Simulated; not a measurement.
# BaZrO3 (Pm-3m): the host for defect calculations, part 2 of 3

Aim: the runs on the perfect crystal BaZrO3 (Pm-3m) that a defect calculation needs first.

Plane-wave PAW DFT, PBE; relaxation of the host's cell and atoms; PAW set soft_1 (the session's first sound run).

So far. Step 3 (Dielectric tensors of the host): The electronic dielectric tensor is isotropic, 4.93. The static dielectric tensor is isotropic, 107.1.

**4. Defect free supercell relaxed in its symmetry**

This cell, the one that will hold the defects, is built from the relaxed host. Symmetry fixes every atom, so this run gives the energy of the symmetric cell at the supercell's k-points, the reference for the test of stability.

This step: plane-wave PAW DFT, PBE; relaxation of the defect-free supercell in its symmetry; PAW set soft_1.

System of this step: BaZrO3 (Pm-3m). It takes space group Pm-3m (No. 221, cubic). Conventional cell: a = 4.227 Å, b = 4.227 Å, c = 4.227 Å, α = 90.00°, β = 90.00°, γ = 90.00°. Ba has 12 O at 2.99 Å nearest. Nearest to Zr lie 6 O at 2.11 Å. Nearest to O lie 2 Zr at 2.11 Å and 4 Ba at 2.99 Å. Farther neighbours and most contacts between anions are not listed.

File pristine.symmetric/input.yaml:

```yaml
crystal:
  lattice:
    - [8.4540072084, 0.0, 0.0]
    - [0.0, 8.4540072084, 0.0]
    - [0.0, 0.0, 8.4540072084]
  atoms:
    - { symbol: Ba, position: [0.0, 0.0, 0.0] }
    - { symbol: Zr, position: [0.25, 0.25, 0.25] }
    - { symbol: O, position: [0.25, 0.0, 0.25] }
    - { symbol: O, position: [0.25, 0.25, 0.0] }
    - { symbol: O, position: [0.0, 0.25, 0.25] }
    - { symbol: Ba, position: [0.0, 0.0, 0.5] }
    - { symbol: Zr, position: [0.25, 0.25, 0.75] }
    - { symbol: O, position: [0.25, 0.0, 0.75] }
    - { symbol: O, position: [0.25, 0.25, 0.5] }
    - { symbol: O, position: [0.0, 0.25, 0.75] }
    - { symbol: Ba, position: [0.0, 0.5, 0.0] }
    - { symbol: Zr, position: [0.25, 0.75, 0.25] }
    - { symbol: O, position: [0.25, 0.5, 0.25] }
    - { symbol: O, position: [0.25, 0.75, 0.0] }
    - { symbol: O, position: [0.0, 0.75, 0.25] }
    - { symbol: Ba, position: [0.0, 0.5, 0.5] }
    - { symbol: Zr, position: [0.25, 0.75, 0.75] }
    - { symbol: O, position: [0.25, 0.5, 0.75] }
    - { symbol: O, position: [0.25, 0.75, 0.5] }
    - { symbol: O, position: [0.0, 0.75, 0.75] }
    - { symbol: Ba, position: [0.5, 0.0, 0.0] }
    - { symbol: Zr, position: [0.75, 0.25, 0.25] }
    - { symbol: O, position: [0.75, 0.0, 0.25] }
    - { symbol: O, position: [0.75, 0.25, 0.0] }
    - { symbol: O, position: [0.5, 0.25, 0.25] }
    - { symbol: Ba, position: [0.5, 0.0, 0.5] }
    - { symbol: Zr, position: [0.75, 0.25, 0.75] }
    - { symbol: O, position: [0.75, 0.0, 0.75] }
    - { symbol: O, position: [0.75, 0.25, 0.5] }
    - { symbol: O, position: [0.5, 0.25, 0.75] }
    - { symbol: Ba, position: [0.5, 0.5, 0.0] }
    - { symbol: Zr, position: [0.75, 0.75, 0.25] }
    - { symbol: O, position: [0.75, 0.5, 0.25] }
    - { symbol: O, position: [0.75, 0.75, 0.0] }
    - { symbol: O, position: [0.5, 0.75, 0.25] }
    - { symbol: Ba, position: [0.5, 0.5, 0.5] }
    - { symbol: Zr, position: [0.75, 0.75, 0.75] }
    - { symbol: O, position: [0.75, 0.5, 0.75] }
    - { symbol: O, position: [0.75, 0.75, 0.5] }
    - { symbol: O, position: [0.5, 0.75, 0.75] }
basis:
  ecutwfc: 420
  xc_grid: 2
hamiltonian:
  xc: pbe
  pseudopotentials: { kind: paw, paw: { folder: soft_1 } }
kpoints:
  mp_grid: { grid: [1, 1, 1] }
scf:
  occupations: { method: fermi_dirac, width: 0.01 }
  max_iter: 100
  lower_state_search: "off"
output:
  forces: true
relax:
  f_tol: 0.015
  max_steps: 60
  escape_saddle: false
checkpoint:
  write: "../pristine.symmetric.run"
  compress: false
  write_wavefunctions: false
  write_every: 100000
```

Launch:

```bash
> dft run input.yaml --threads 4 --pin off --max-ram 17899MiB --backend cpu --events-out ev --progress --plain --runs-dir out
```

Numbers of over 12 decimals in the logs are rounded to 6 here.

The log of the run:

```text
[...]
Crystal: 40 atoms, lattice volume = 604.210 Å³
Basis set: ecut = 420 eV, 11753 PW (Γ), exchange–correlation on 120×120×120 points (8 copies of the dense FFT grid, shifted against one another)
Bands: 200, of which v1, the nominal top of the filled ones, is band 160 counted from 1 (159 counted from 0)
Symmetry: 384 space group operations
[...]
k-points: 1
[...]
SCF iter   1: F=—  HF=-94754.511196 eV  |F-HF|=—  |Δ(HF+E_count)|=         —  Δρ=4.81e-2  dr2=9.93e0  ethr=3.10e-3  ⟨swp⟩=5.0  Hψ=773  notcnv=0  defer=10
[...]
SCF iter   9: F=-94754.172697 eV  HF=-94754.172697 eV  |F-HF|=2.34e-9  |Δ(HF+E_count)|=   6.34e-8  Δρ=1.27e-6  dr2=5.71e-9  ethr=3.13e-11  ⟨swp⟩=4.0  Hψ=586  notcnv=0
SCF 1 converged in 9 iterations: F = -94754.172697 eV  dr2 = 5.71e-9
[...]
relax step   1: F+E_penalty+E_count = -94754.17269670 eV  Δ(F+E_penalty+E_count) = +0.000e0 eV  max|allowed force component| = 5.579e-24 eV/Å  Δτ_max = 0.0000 Å  (9 SCF iters, accepted)
SCF converged after 9 iterations
Free energy (F): -94754.172697 eV
[...]
Internal energy: -94754.172697 eV  (E = F + TS)
E sigma→0 (E₀):  -94754.172697 eV
Fermi energy:    11.069109 eV
[...]
--- Relaxed structure (1 steps of the walk, 1 accepted, 0 SCFs on fresh bases) ---
  F+E_penalty+E_count = -94754.17269670 eV   max|allowed force component| = 5.579e-24 eV/Å
  atoms:
    - { symbol: Ba, position: [0.0, 0.0, 0.0] }
    - { symbol: Zr, position: [0.25, 0.25, 0.25] }
    - { symbol: O, position: [0.25, 0.0, 0.25] }
    - { symbol: O, position: [0.25, 0.25, 0.0] }
    - { symbol: O, position: [0.0, 0.25, 0.25] }
    - { symbol: Ba, position: [0.0, 0.0, 0.5] }
    - { symbol: Zr, position: [0.25, 0.25, 0.75] }
    - { symbol: O, position: [0.25, 0.0, 0.75] }
    - { symbol: O, position: [0.25, 0.25, 0.5] }
    - { symbol: O, position: [0.0, 0.25, 0.75] }
    - { symbol: Ba, position: [0.0, 0.5, 0.0] }
    - { symbol: Zr, position: [0.25, 0.75, 0.25] }
    - { symbol: O, position: [0.25, 0.5, 0.25] }
    - { symbol: O, position: [0.25, 0.75, 0.0] }
    - { symbol: O, position: [0.0, 0.75, 0.25] }
    - { symbol: Ba, position: [0.0, 0.5, 0.5] }
    - { symbol: Zr, position: [0.25, 0.75, 0.75] }
    - { symbol: O, position: [0.25, 0.5, 0.75] }
    - { symbol: O, position: [0.25, 0.75, 0.5] }
    - { symbol: O, position: [0.0, 0.75, 0.75] }
    - { symbol: Ba, position: [0.5, 0.0, 0.0] }
    - { symbol: Zr, position: [0.75, 0.25, 0.25] }
    - { symbol: O, position: [0.75, 0.0, 0.25] }
    - { symbol: O, position: [0.75, 0.25, 0.0] }
    - { symbol: O, position: [0.5, 0.25, 0.25] }
    - { symbol: Ba, position: [0.5, 0.0, 0.5] }
    - { symbol: Zr, position: [0.75, 0.25, 0.75] }
    - { symbol: O, position: [0.75, 0.0, 0.75] }
    - { symbol: O, position: [0.75, 0.25, 0.5] }
    - { symbol: O, position: [0.5, 0.25, 0.75] }
    - { symbol: Ba, position: [0.5, 0.5, 0.0] }
    - { symbol: Zr, position: [0.75, 0.75, 0.25] }
    - { symbol: O, position: [0.75, 0.5, 0.25] }
    - { symbol: O, position: [0.75, 0.75, 0.0] }
    - { symbol: O, position: [0.5, 0.75, 0.25] }
    - { symbol: Ba, position: [0.5, 0.5, 0.5] }
    - { symbol: Zr, position: [0.75, 0.75, 0.75] }
    - { symbol: O, position: [0.75, 0.5, 0.75] }
    - { symbol: O, position: [0.75, 0.75, 0.5] }
    - { symbol: O, position: [0.5, 0.75, 0.75] }
```

It took 3 s on 4 threads of Arm Neoverse V1, shared host; peak memory 0.72 GiB.

The forces vanish from the start, and no atom moves.

**5. Defect free supercell relaxed from displaced atoms**

This step: plane-wave PAW DFT, PBE; relaxation of the defect-free supercell from random displacements, a test of the host's stability; PAW set soft_1.

pristine.rattled/input.yaml, as its differences from pristine.symmetric/input.yaml of step 4:

```diff
@@ -62,6 +62,6 @@
   f_tol: 0.015
-  max_steps: 60
-  escape_saddle: false
+  max_steps: 120
+  random_displacement: { amplitude: 0.06, seed: 6763 }
 checkpoint:
-  write: "../pristine.symmetric.run"
+  write: "../pristine.rattled.run"
   compress: false
```

The log of the run:

```text
[...]
Crystal: 40 atoms, lattice volume = 604.210 Å³
Basis set: ecut = 420 eV, 11753 PW (Γ), exchange–correlation on 120×120×120 points (8 copies of the dense FFT grid, shifted against one another)
Bands: 200, of which v1, the nominal top of the filled ones, is band 160 counted from 1 (159 counted from 0)
Symmetry: 1 space group operations
k-points: 1
[...]
SCF iter   1: F=—  HF=-94754.124714 eV  |F-HF|=—  |Δ(HF+E_count)|=         —  Δρ=4.84e-2  dr2=1.02e1  ethr=3.10e-3  ⟨swp⟩=6.0  Hψ=838  notcnv=0  defer=13
[...]
SCF iter   9: F=-94753.682458 eV  HF=-94753.682459 eV  |F-HF|=1.08e-6  |Δ(HF+E_count)|=   5.87e-7  Δρ=2.43e-5  dr2=3.10e-6  ethr=1.76e-9  ⟨swp⟩=4.0  Hψ=596  notcnv=0
SCF 1 converged in 9 iterations: F = -94753.682458 eV  dr2 = 3.10e-6
[...]
relax step   1: F+E_penalty+E_count = -94753.68245803 eV  Δ(F+E_penalty+E_count) = +0.000e0 eV  max|allowed force component| = 1.413e0 eV/Å  Δτ_max = 0.0000 Å  (9 SCF iters, dr2 threshold 5.63e-6 eV, accepted)
[...]
relax step   2: F+E_penalty+E_count = -94753.78304374 eV  Δ(F+E_penalty+E_count) = -1.006e-1 eV  max|allowed force component| = 1.182e0 eV/Å  Δτ_max = 0.1948 Å  (7 SCF iters, dr2 threshold 1.00e-4 eV, accepted)
relax step   3: F+E_penalty+E_count = -94754.78416635 eV  Δ(F+E_penalty+E_count) = -1.001e0 eV  max|allowed force component| = 7.399e-1 eV/Å  Δτ_max = 0.2000 Å  (7 SCF iters, dr2 threshold 8.73e-5 eV, accepted)
relax step   4: F+E_penalty+E_count = -94754.88660878 eV  Δ(F+E_penalty+E_count) = -1.024e-1 eV  max|allowed force component| = 5.557e-1 eV/Å  Δτ_max = 0.0441 Å  (5 SCF iters, dr2 threshold 1.00e-4 eV, accepted)
relax step   5: F+E_penalty+E_count = -94755.44169030 eV  Δ(F+E_penalty+E_count) = -5.551e-1 eV  max|allowed force component| = 6.223e-1 eV/Å  Δτ_max = 0.2000 Å  (7 SCF iters, dr2 threshold 1.00e-4 eV, accepted)
relax step   6: F+E_penalty+E_count = -94755.77906548 eV  Δ(F+E_penalty+E_count) = -3.374e-1 eV  max|allowed force component| = 2.730e-1 eV/Å  Δτ_max = 0.2000 Å  (7 SCF iters, dr2 threshold 1.00e-4 eV, accepted)
relax step   7: F+E_penalty+E_count = -94755.92960821 eV  Δ(F+E_penalty+E_count) = -1.505e-1 eV  max|allowed force component| = 1.999e-1 eV/Å  Δτ_max = 0.2000 Å  (7 SCF iters, dr2 threshold 1.43e-5 eV, accepted)
relax step   8: F+E_penalty+E_count = -94755.97543502 eV  Δ(F+E_penalty+E_count) = -4.583e-2 eV  max|allowed force component| = 2.215e-2 eV/Å  Δτ_max = 0.0822 Å  (7 SCF iters, dr2 threshold 7.69e-6 eV, accepted)
SCF iter   1: F=—  HF=-94755.976098 eV  |F-HF|=—  |Δ(HF+E_count)|=         —  Δρ=7.74e-4  dr2=1.94e-3  ethr=9.84e-6  ⟨swp⟩=4.0  Hψ=403  notcnv=0  defer=34
[...]
SCF iter   7: F=-94755.976332 eV  HF=-94755.976332 eV  |F-HF|=2.47e-10  |Δ(HF+E_count)|=   1.30e-8  Δρ=1.75e-6  dr2=1.55e-8  ethr=3.13e-11  ⟨swp⟩=3.0  Hψ=651  notcnv=0
SCF 9 converged in 7 iterations: F = -94755.976332 eV  dr2 = 1.55e-8
relax step   9: F+E_penalty+E_count = -94755.97633241 eV  Δ(F+E_penalty+E_count) = -8.974e-4 eV  max|allowed force component| = 2.423e-3 eV/Å  Δτ_max = 0.0150 Å  (7 SCF iters, accepted)
SCF converged after 7 iterations
Free energy (F): -94755.976332 eV
[...]
Internal energy: -94755.976332 eV  (E = F + TS)
E sigma→0 (E₀):  -94755.976332 eV
Fermi energy:    11.304988 eV
[...]
--- Forces (eV/Å), atoms counted from 1 ---
  atom   1  Ba    -0.00061037     0.00007956    -0.00129563
  atom   2  Zr    -0.00229211    -0.00242291     0.00014907
  atom   3  O      0.00039901     0.00034364     0.00164338
  atom   4  O      0.00144770    -0.00084530    -0.00050214
  atom   5  O      0.00021970     0.00092631     0.00007779
  atom   6  Ba     0.00013916     0.00024511    -0.00193569
  atom   7  Zr    -0.00011242    -0.00009564    -0.00081105
  atom   8  O      0.00166034     0.00002180    -0.00224288
  atom   9  O     -0.00101024     0.00196916     0.00094977
  atom  10  O      0.00117766     0.00003710     0.00117532
  atom  11  Ba    -0.00086444    -0.00107200     0.00003958
  atom  12  Zr    -0.00173543    -0.00230706    -0.00144127
  atom  13  O      0.00072124     0.00023933    -0.00126588
  atom  14  O     -0.00010615     0.00189908    -0.00024483
  atom  15  O      0.00085349    -0.00029510     0.00055824
  atom  16  Ba    -0.00032809    -0.00213005     0.00000051
  atom  17  Zr    -0.00042289     0.00117585    -0.00062559
  atom  18  O      0.00006244     0.00114075     0.00187316
  atom  19  O      0.00196571    -0.00145087     0.00159196
  atom  20  O      0.00093853    -0.00052759     0.00003933
  atom  21  Ba    -0.00002016    -0.00070942    -0.00118468
  atom  22  Zr     0.00074297     0.00073683    -0.00040552
  atom  23  O      0.00123263     0.00010443    -0.00039286
  atom  24  O     -0.00160733     0.00101405     0.00099700
  atom  25  O      0.00122336     0.00103178     0.00140536
  atom  26  Ba    -0.00169294    -0.00018822    -0.00158343
  atom  27  Zr    -0.00180745    -0.00151834    -0.00129008
  atom  28  O      0.00003687     0.00174495     0.00137641
  atom  29  O      0.00039764     0.00044635     0.00170306
  atom  30  O      0.00123788     0.00054900     0.00028542
  atom  31  Ba    -0.00068573    -0.00111511    -0.00042454
  atom  32  Zr    -0.00155993    -0.00017136    -0.00092278
  atom  33  O     -0.00090725    -0.00007340     0.00128745
  atom  34  O      0.00124647    -0.00088120     0.00120237
  atom  35  O      0.00040670     0.00091971     0.00076531
  atom  36  Ba    -0.00098417    -0.00119115    -0.00111738
  atom  37  Zr    -0.00135155     0.00000206    -0.00012571
  atom  38  O     -0.00054526     0.00040360    -0.00094500
  atom  39  O      0.00010640     0.00162093     0.00134671
  atom  40  O      0.00242163     0.00033056     0.00026722
  max |Σ_I F_I| component: 2.25e-5 eV/Å
--- Relaxed structure (9 steps of the walk, 9 accepted, 0 SCFs on fresh bases) ---
  F+E_penalty+E_count = -94755.97633241 eV   max|allowed force component| = 2.423e-3 eV/Å
  atoms:
    - { symbol: Ba, position: [-0.011872, -0.012574, -0.013762] }
    - { symbol: Zr, position: [0.238352, 0.237696, 0.236400] }
    - { symbol: O, position: [0.276846, 0.003319, 0.244311] }
    - { symbol: O, position: [0.246384, 0.276400, 0.002067] }
    - { symbol: O, position: [0.003998, 0.245798, 0.274977] }
    - { symbol: Ba, position: [-0.011948, -0.012531, 0.486238] }
    - { symbol: Zr, position: [0.238341, 0.237620, 0.736393] }
    - { symbol: O, position: [0.246398, 0.003321, 0.775269] }
    - { symbol: O, position: [0.277012, 0.245498, 0.502054] }
    - { symbol: O, position: [0.003973, 0.276159, 0.744377] }
    - { symbol: Ba, position: [-0.011817, 0.487467, -0.013876] }
    - { symbol: Zr, position: [0.238332, 0.737673, 0.236454] }
    - { symbol: O, position: [0.246445, 0.503332, 0.275229] }
    - { symbol: O, position: [0.276751, 0.745551, 0.002088] }
    - { symbol: O, position: [0.003939, 0.776171, 0.244600] }
    - { symbol: Ba, position: [-0.011916, 0.487480, 0.486176] }
    - { symbol: Zr, position: [0.238313, 0.737678, 0.736362] }
    - { symbol: O, position: [0.276682, 0.503306, 0.744338] }
    - { symbol: O, position: [0.246395, 0.776491, 0.502062] }
    - { symbol: O, position: [0.003926, 0.745891, 0.774881] }
    - { symbol: Ba, position: [0.488092, -0.012582, -0.013766] }
    - { symbol: Zr, position: [0.738345, 0.237656, 0.236352] }
    - { symbol: O, position: [0.746418, 0.003316, 0.274972] }
    - { symbol: O, position: [0.777020, 0.245664, 0.002010] }
    - { symbol: O, position: [0.503988, 0.276204, 0.244400] }
    - { symbol: Ba, position: [0.488205, -0.012571, 0.486171] }
    - { symbol: Zr, position: [0.738340, 0.237659, 0.736414] }
    - { symbol: O, position: [0.776734, 0.003284, 0.744440] }
    - { symbol: O, position: [0.746418, 0.276189, 0.502031] }
    - { symbol: O, position: [0.503964, 0.245909, 0.774945] }
    - { symbol: Ba, position: [0.488088, 0.487514, -0.013861] }
    - { symbol: Zr, position: [0.738344, 0.737637, 0.236367] }
    - { symbol: O, position: [0.776861, 0.503291, 0.244424] }
    - { symbol: O, position: [0.746402, 0.776292, 0.002036] }
    - { symbol: O, position: [0.503962, 0.745779, 0.274898] }
    - { symbol: Ba, position: [0.488159, 0.487402, 0.486200] }
    - { symbol: Zr, position: [0.738315, 0.737648, 0.736402] }
    - { symbol: O, position: [0.746520, 0.503311, 0.775025] }
    - { symbol: O, position: [0.776726, 0.745706, 0.502035] }
    - { symbol: O, position: [0.503897, 0.776088, 0.744599] }
```

The job ended after 26 s (4 threads; peak memory 0.72 GiB).

Relaxation path:

```
step  energy less that of the first step (eV)  largest force component (eV/Å)
   1                                   0.0000                          1.4129
   2                                  -0.1006                          1.1816
   3                                  -1.1017                          0.7399
   4                                  -1.2042                          0.5557
   5                                  -1.7592                          0.6223
   6                                  -2.0966                          0.2730
   7                                  -2.2472                          0.1999
   8                                  -2.2930                          0.0221
   9                                  -2.2939                          0.0024
```

The atoms that moved most (Å, from the sites as typed, ahead of the random displacement, the mean shift of all atoms taken out):

```
atom      dx      dy     dz  length
  O8  -0.037   0.027  0.224   0.228
 O19  -0.037   0.223  0.027   0.228
 O13  -0.036   0.028  0.223   0.228
  O4  -0.037   0.223  0.027   0.227
  O9   0.222  -0.039  0.027   0.227
 O24   0.222  -0.037  0.027   0.227
 O34  -0.037   0.222  0.027   0.226
 O38  -0.036   0.027  0.222   0.226
```

Final coordinates:

```xyz
40
Lattice="8.4540 0.0000 0.0000 0.0000 8.4540 0.0000 0.0000 0.0000 8.4540" Properties=species:S:1:pos:R:3 pbc="T T T"
Ba   -0.1004   -0.1063   -0.1163
Zr    2.0150    2.0095    1.9985
O     2.3405    0.0281    2.0654
O     2.0829    2.3367    0.0175
O     0.0338    2.0780    2.3247
Ba   -0.1010   -0.1059    4.1107
Zr    2.0149    2.0088    6.2255
O     2.0831    0.0281    6.5541
O     2.3419    2.0754    4.2444
O     0.0336    2.3347    6.2930
Ba   -0.0999    4.1211   -0.1173
Zr    2.0149    6.2363    1.9990
O     2.0834    4.2552    2.3268
O     2.3397    6.3029    0.0177
O     0.0333    6.5618    2.0678
Ba   -0.1007    4.1212    4.1101
Zr    2.0147    6.2363    6.2252
O     2.3391    4.2549    6.2926
O     2.0830    6.5645    4.2444
O     0.0332    6.3058    6.5508
Ba    4.1263   -0.1064   -0.1164
Zr    6.2420    2.0091    1.9981
O     6.3102    0.0280    2.3246
O     6.5689    2.0768    0.0170
O     4.2607    2.3350    2.0662
Ba    4.1273   -0.1063    4.1101
Zr    6.2419    2.0092    6.2256
O     6.5665    0.0278    6.2935
O     6.3102    2.3349    4.2442
O     4.2605    2.0789    6.5514
Ba    4.1263    4.1214   -0.1172
Zr    6.2420    6.2360    1.9982
O     6.5676    4.2548    2.0664
O     6.3101    6.5628    0.0172
O     4.2605    6.3048    2.3240
Ba    4.1269    4.1205    4.1103
Zr    6.2417    6.2361    6.2255
O     6.3111    4.2550    6.5521
O     6.5664    6.3042    4.2442
O     4.2599    6.5611    6.2948
```

The relaxation ends 57 meV an atom lower than the displaced start, with a largest force component of 0.0024 eV/Å.

**6. Host on a dense mesh**

This step: plane-wave PAW DFT, PBE; single point of the defect-free host, a test of the k-point sampling; PAW set soft_1.

System of this step: BaZrO3 (Pm-3m). The structure is cubic, space group Pm-3m (No. 221). The conventional cell has a = 4.227 Å, b = 4.227 Å, c = 4.227 Å, α = 90.00°, β = 90.00°, γ = 90.00°. Nearest to Ba lie 12 O at 2.99 Å. Nearest to Zr lie 6 O at 2.11 Å. O has 2 Zr at 2.11 Å and 4 Ba at 2.99 Å nearest. Farther neighbours and most contacts between anions are not listed.

File dense/input.yaml:

```yaml
crystal:
  lattice:
    - [4.2270036042, 0.0, 0.0]
    - [0.0, 4.2270036042, 0.0]
    - [0.0, 0.0, 4.2270036042]
  atoms:
    - { symbol: Ba, position: [0.0, 0.0, 0.0] }
    - { symbol: Zr, position: [0.5, 0.5, 0.5] }
    - { symbol: O, position: [0.5, 0.0, 0.5] }
    - { symbol: O, position: [0.5, 0.5, 0.0] }
    - { symbol: O, position: [0.0, 0.5, 0.5] }
basis:
  ecutwfc: 420
  xc_grid: 2
hamiltonian:
  xc: pbe
  pseudopotentials: { kind: paw, paw: { folder: soft_1 } }
kpoints:
  mp_grid: { grid: [7, 7, 7] }
scf:
  occupations: { method: fermi_dirac, width: 0.01 }
  max_iter: 100
  lower_state_search: "off"
checkpoint:
  write: "../dense.run"
  compress: false
  write_wavefunctions: false
  write_every: 100000
```

The log of the run:

```text
[...]
Crystal: 5 atoms, lattice volume = 75.526 Å³
Basis set: ecut = 420 eV, 1419 PW (Γ), exchange–correlation on 60×60×60 points (8 copies of the dense FFT grid, shifted against one another)
Bands: 25, of which v1, the nominal top of the filled ones, is band 20 counted from 1 (19 counted from 0)
Symmetry: 48 space group operations
[...]
k-points: 20 of 343
[...]
SCF iter   1: F=—  HF=-11844.964293 eV  |F-HF|=—  |Δ(HF+E_count)|=         —  Δρ=5.03e-2  dr2=1.36e0  ethr=3.10e-3  ⟨swp⟩=8.4  Hψ=2790  notcnv=0
[...]
SCF iter   8: F=-11844.892710 eV  HF=-11844.892710 eV  |F-HF|=2.74e-9  |Δ(HF+E_count)|=   1.77e-7  Δρ=3.07e-6  dr2=5.18e-9  ethr=2.50e-10  ⟨swp⟩=2.8  Hψ=1027  notcnv=0
SCF 1 converged in 8 iterations: F = -11844.892710 eV  dr2 = 5.18e-9
[...]
SCF converged after 8 iterations
Free energy (F): -11844.892710 eV
[...]
Internal energy: -11844.892710 eV  (E = F + TS)
E sigma→0 (E₀):  -11844.892710 eV
Fermi energy:    11.053767 eV
[...]
```

Wall time 0.85 s (4 threads); peak memory 0.36 GiB.

(Continued in part 3 of 3.)

[Logs are printed without paths, hosts, clocks, repeated set-up lines and the standing remarks that a program may print on its own settings, such as how far it seeks lower states.]

[Hosts, paths, dates, database ids (printed as entryN), source tags and the programs' standing remarks are cut or masked in the printed files.]

[Runs of the host that timed out are not shown.]

[For some hosts the program warned that the k-mesh of the response run may be too coarse for force constants and the static dielectric constant; such warnings are not always shown.]
